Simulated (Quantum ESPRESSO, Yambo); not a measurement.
# AgBr (Fm-3m): changed settings of a GW run in Yambo, part 2 of 2

Aim: change inputs of a GW run on AgBr (Fm-3m) and see what moves.

Yambo 5.3.0; PBE and many-body steps on it, plane waves. Known limits of the many-body steps: not at the basis limit; d shell near the gap, gap tends to lie low; no spin-orbit coupling; coarse k mesh.

So far. Step 2 (Base): The gap on the mesh goes from 0.67 eV to 1.63 eV, a correction of +0.96 eV. Step 3 (Pole fitted at another frequency): Against G0W0 in Yambo (4×4×4 mesh, 136 bands, screening to 142.9 eV, Godby-Needs plasmon pole), the gap moves by +0.016 eV.

The database entry behind the starting cell differs from later determinations by our own check (about 0.6 % short of the room-temperature cell), so it need not match the best structure at ambient conditions.

## Step 4: Exchange cutoff

Level of this step: G0W0 on PBE, plane waves, norm-conserving pseudopotentials (Yambo).

gw7.in reads:

```
HF_and_locXC
gw0
dyson
ppa
em1d
rim_cut
RandQpts= 1000000
RandGvec= 1 RL
EXXRLvcs= 148 Ry
VXCRLvcs= 296 Ry
Chimod= "HARTREE"
% BndsRnXp
 1 | 136 |
%
NGsBlkXp= 10.5 Ry
% LongDrXp
 1 | 1 | 1 |
%
% GbndRnge
 1 | 136 |
%
DysSolver= "n"
ExtendOut
PPAPntXp= 27.21138 eV
% QPkrange
 3 | 3 | 12 | 15 |
 1 | 1 | 12 | 15 |
%
```

Run with:

```
$ OMP_NUM_THREADS=1 mpirun -n 4 yambo -F gw7.in -J gw7,gw2_W -C gw7 > gw7.log
```

Output:

```text
 Yambo, version 5.3.0

 [02] CORE Variables Setup
 =========================

  [... cell, symmetries and grids as in the set-up ...]

  [02.05] Energies & Occupations
  ==============================

  [X] === General ===
  [X] Electronic Temperature                        :  0.000000  0.000000 [eV K]
  [X] Bosonic    Temperature                        :  0.000000  0.000000 [eV K]
  [X] Finite Temperature mode                       : no
  [X] El. density                                   :  0.54983E+24 [cm-3]
  [X] Fermi Level                                   :  8.244730 [eV]

  [X] === Gaps and Widths ===
  [X] Conduction Band Min                           :  0.672137 [eV]
  [X] Valence Band Max                              :  0.000000 [eV]
  [X] Filled Bands                                  :  13
  [X] Empty Bands                                   :   14  316
  [X] Direct Gap                                    :  2.604052 [eV]
  [X] Direct Gap localized at k                     :  1
  [X] Indirect Gap                                  :  0.672137 [eV]
  [X] Indirect Gap between kpts                     :  3  1
  [X] Last valence band width                       :  2.284236 [eV]
  [X] 1st conduction band width                     :  4.310377 [eV]

 [03] Transferred momenta grid and indexing
 ==========================================

 IBZ Q-points                                      :   8
 BZ  Q-points                                      :   64

 K/Q-points units:
 rlu = crystal or reduced units; cc = cartesian coordinates; iku = interal k-units

 Q [1]          [rlu]:  0.000000  0.000000  0.000000
 Q [2]          [rlu]:  0.11377E-17  0.11377E-17  0.25000
 Q [3]          [rlu]: -0.22755E-17 -0.22755E-17 -0.50000
[...]
Q [7]          [rlu]:  0.22019E-17 -0.50000     -0.50000
 Q [8]          [rlu]:  0.250000 -0.500000 -0.250000

 [04] Coloumb potential Random Integration (RIM)
 ===============================================

 Summary of Coulomb integrals for non-metallic bands |Q|[au] RIM/Bare

 Q [1] 0.100000E-4 0.997530 * Q [2] 0.250811 1.068455
 Q [4] 0.289612 1.066792 * Q [6] 0.409573 1.029758
 Q [5] 0.480267 1.022667 * Q [3] 0.501623 1.020719
 Q [7] 0.579224 1.017590 * Q [8] 0.647592 1.014588

 [WARNING] [Xp] User bands 1-136 break level degeneracy

 [05] Dipoles
 ============

  [05.01] Setup: observables and procedures
  =========================================

 [06] Dynamic Dielectric Matrix (PPA)
 ====================================

   Sc/G bands                                       :    1  136
   Sc/G damping                                     :  0.100000 ev
   Sc bands terminator                              : no
   Sx RL components                                 :   9841

   QP @ state[ 1 ] K range                          :  1  1
   QP @ state[ 1 ] b range                          :  12  15
   QP @ state[ 2 ] K range                          :  3  3
   QP @ state[ 2 ] b range                          :  12  15
   GF energies kind                                 : Perdew, Burke & Ernzerhof(X)+Perdew, Burke & Ernzerhof(C)
   GF WF`s kind                                     : Perdew, Burke & Ernzerhof(X)+Perdew, Burke & Ernzerhof(C)
   Xs energies kind                                 : Perdew, Burke & Ernzerhof(X)+Perdew, Burke & Ernzerhof(C)
   Xs WF`s kind                                     : Perdew, Burke & Ernzerhof(X)+Perdew, Burke & Ernzerhof(C)

 [11] Game Over & Game summary
```

This step gave:

```yaml
g0w0_gap_on_the_points_computed: 1.633 eV
starting_gap_on_the_mesh: 0.6721 eV
k_of_the_valence_top: 0, 0, -0.5
k_of_the_conduction_bottom: 0, 0, 0
least_direct_g0w0_gap_on_the_computed_points: 3.756 eV
z_at_the_valence_top: 0.8001
z_at_the_conduction_bottom: 0.8273
```

## Step 5: One G vector of screening

gw8.in, as its differences from gw7.in of step 4:

```diff
@@ -8,3 +8,3 @@
 RandGvec= 1 RL
-EXXRLvcs= 148 Ry
+EXXRLvcs= 74 Ry
 VXCRLvcs= 296 Ry
@@ -14,3 +14,3 @@
 %
-NGsBlkXp= 10.5 Ry
+NGsBlkXp= 1 RL
 % LongDrXp
```

Run with:

```
$ OMP_NUM_THREADS=1 mpirun -n 4 yambo -F gw8.in -J gw8 -C gw8 > gw8.log
```

Output:

```text
 Yambo, version 5.3.0

 [02] CORE Variables Setup
 =========================

  [... cell, symmetries and grids as in the set-up ...]

  [02.05] Energies & Occupations
  ==============================

  [X] === General ===
  [X] Electronic Temperature                        :  0.000000  0.000000 [eV K]
  [X] Bosonic    Temperature                        :  0.000000  0.000000 [eV K]
  [X] Finite Temperature mode                       : no
  [X] El. density                                   :  0.54983E+24 [cm-3]
  [X] Fermi Level                                   :  8.244730 [eV]

  [X] === Gaps and Widths ===
  [X] Conduction Band Min                           :  0.672137 [eV]
  [X] Valence Band Max                              :  0.000000 [eV]
  [X] Filled Bands                                  :  13
  [X] Empty Bands                                   :   14  316
  [X] Direct Gap                                    :  2.604052 [eV]
  [X] Direct Gap localized at k                     :  1
  [X] Indirect Gap                                  :  0.672137 [eV]
  [X] Indirect Gap between kpts                     :  3  1
  [X] Last valence band width                       :  2.284236 [eV]
  [X] 1st conduction band width                     :  4.310377 [eV]

 [03] Transferred momenta grid and indexing
 ==========================================

 IBZ Q-points                                      :   8
 BZ  Q-points                                      :   64

 K/Q-points units:
 rlu = crystal or reduced units; cc = cartesian coordinates; iku = interal k-units

 Q [1]          [rlu]:  0.000000  0.000000  0.000000
 Q [2]          [rlu]:  0.11377E-17  0.11377E-17  0.25000
 Q [3]          [rlu]: -0.22755E-17 -0.22755E-17 -0.50000
[...]
NLCC RL compoments                               :  27317
  PP Number of Atomic Species                      :  2
  NLCC RL compoments                               :  27317

 [xc] E_xc :  -16.63987 [Ha]
      E_xc :  -33.27974 [Ry]

  Local XC kind (lXC) : Perdew, Burke & Ernzerhof(X)+Perdew, Burke & Ernzerhof(C)
  Non-Local XC kind (nlXC) : Hartree-Fock

  Corrections @ K [1] :  [eV]
 <12|nlXC|12> = -16.64842  0.21474E-16 <12|lXC|12> = -13.22152 -0.11801E-16
 <13|nlXC|13> = -16.64838  0.14495E-16 <13|lXC|13> = -13.22152 -0.18882E-15
 <14|nlXC|14> = -6.572430 -0.27635E-17 <14|lXC|14> = -10.60462  0.99809E-19
[...]
Corrections @ K [3] :  [eV]
[...]
<14|nlXC|14> = -4.814695 -0.24213E-17 <14|lXC|14> = -8.807985  0.94403E-16
 <15|nlXC|15> = -7.304298 -0.26806E-18 <15|lXC|15> = -13.32792  0.76763E-16

 [08] Dyson equation: Newton solver
 ==================================

  [08.01] G0W0 (W PPA)
  ====================

  [  GW  ] Bands range     :    1  136
  [GW/PPA] G damping       :  0.100000 [eV]

  QP @ state[ 1 ] K range:  1  1
  QP @ state[ 1 ] b range:  12  15
  QP @ state[ 2 ] K range:  3  3
  QP @ state[ 2 ] b range:  12  15

   Sc/G bands                                       :    1  136
   Sc/G damping                                     :  0.100000 ev
   Sc bands terminator                              : no
   Sx RL components                                 :   3527

   QP @ state[ 1 ] K range                          :  1  1
   QP @ state[ 1 ] b range                          :  12  15
   QP @ state[ 2 ] K range                          :  3  3
   QP @ state[ 2 ] b range                          :  12  15
   GF energies kind                                 : Perdew, Burke & Ernzerhof(X)+Perdew, Burke & Ernzerhof(C)
   GF WF`s kind                                     : Perdew, Burke & Ernzerhof(X)+Perdew, Burke & Ernzerhof(C)
   Xs energies kind                                 : Perdew, Burke & Ernzerhof(X)+Perdew, Burke & Ernzerhof(C)
   Xs WF`s kind                                     : Perdew, Burke & Ernzerhof(X)+Perdew, Burke & Ernzerhof(C)

 [11] Game Over & Game summary
```

The run ended normally, though the input holds a fault or crude settings.

The fault put into this input: one G vector of screening. It printed a gap of 3.71 eV, an artefact of the input.

## Step 6: Side by side

| run | mesh | bands | screening cutoff (eV) | DFT gap (eV) | gap on the mesh (eV) | direct (eV) |
| --- | --- | --- | --- | --- | --- | --- |
| base | 4×4×4 | 136 | 142.9 | 0.672 | 1.629 | 3.756 |
| pole fitted at another frequency | 4×4×4 | 136 | 142.9 | 0.672 | 1.645 | 3.710 |
| exchange cutoff | 4×4×4 | 136 | 142.9 | 0.672 | 1.633 | 3.756 |

## Step 7: Summary of results

```yaml
base: 1.629 eV
pole_fitted_at_another_frequency: 1.645 eV
exchange_cutoff: 1.633 eV
known_limits: not at the basis limit; d shell near the gap, gap tends to lie low; no spin-orbit coupling; coarse k mesh
```

Pole fitted at another frequency: +0.016 eV against base (keys changed: PPAPntXp). Exchange cutoff: +0.004 eV against base (keys changed: EXXRLvcs). Bands and cutoff are finite, so the gap is not at the basis limit. The miss can reach some tenths of an eV and take either sign; the mesh is an error of its own. In the G0W0 runs levels were corrected at 2 k points alone, so a gap called «on the mesh» is the least over those, and an edge elsewhere would be missed. The 4×4×4 mesh is coarse for this cell, which bears on the long-range parts of exchange and screening. A d shell, filled or nearly so, lies near the gap. One-shot GW converges very slowly in bands there, not always from below, and on a semilocal start the gap tends to come out low; starts rich in exact exchange can overshoot instead. The many-body steps are scalar-relativistic: spin-orbit coupling is not in them.

[Paths, hosts, dates, memory and timing lines, banners, echoed tables and standing remarks are left out of the program output.]

[Logs are printed without paths, hosts, clocks, repeated set-up lines and the standing remarks that a program may print on its own settings, such as how far it seeks lower states.]

[Runs of the session that timed out or met a known fault of the program may be left out.]

[Hosts, paths, dates, database ids (printed as entryN), source tags and the programs' standing remarks are cut or masked in the printed files.]

[This study's Quantum ESPRESSO runs used version 7.5.]
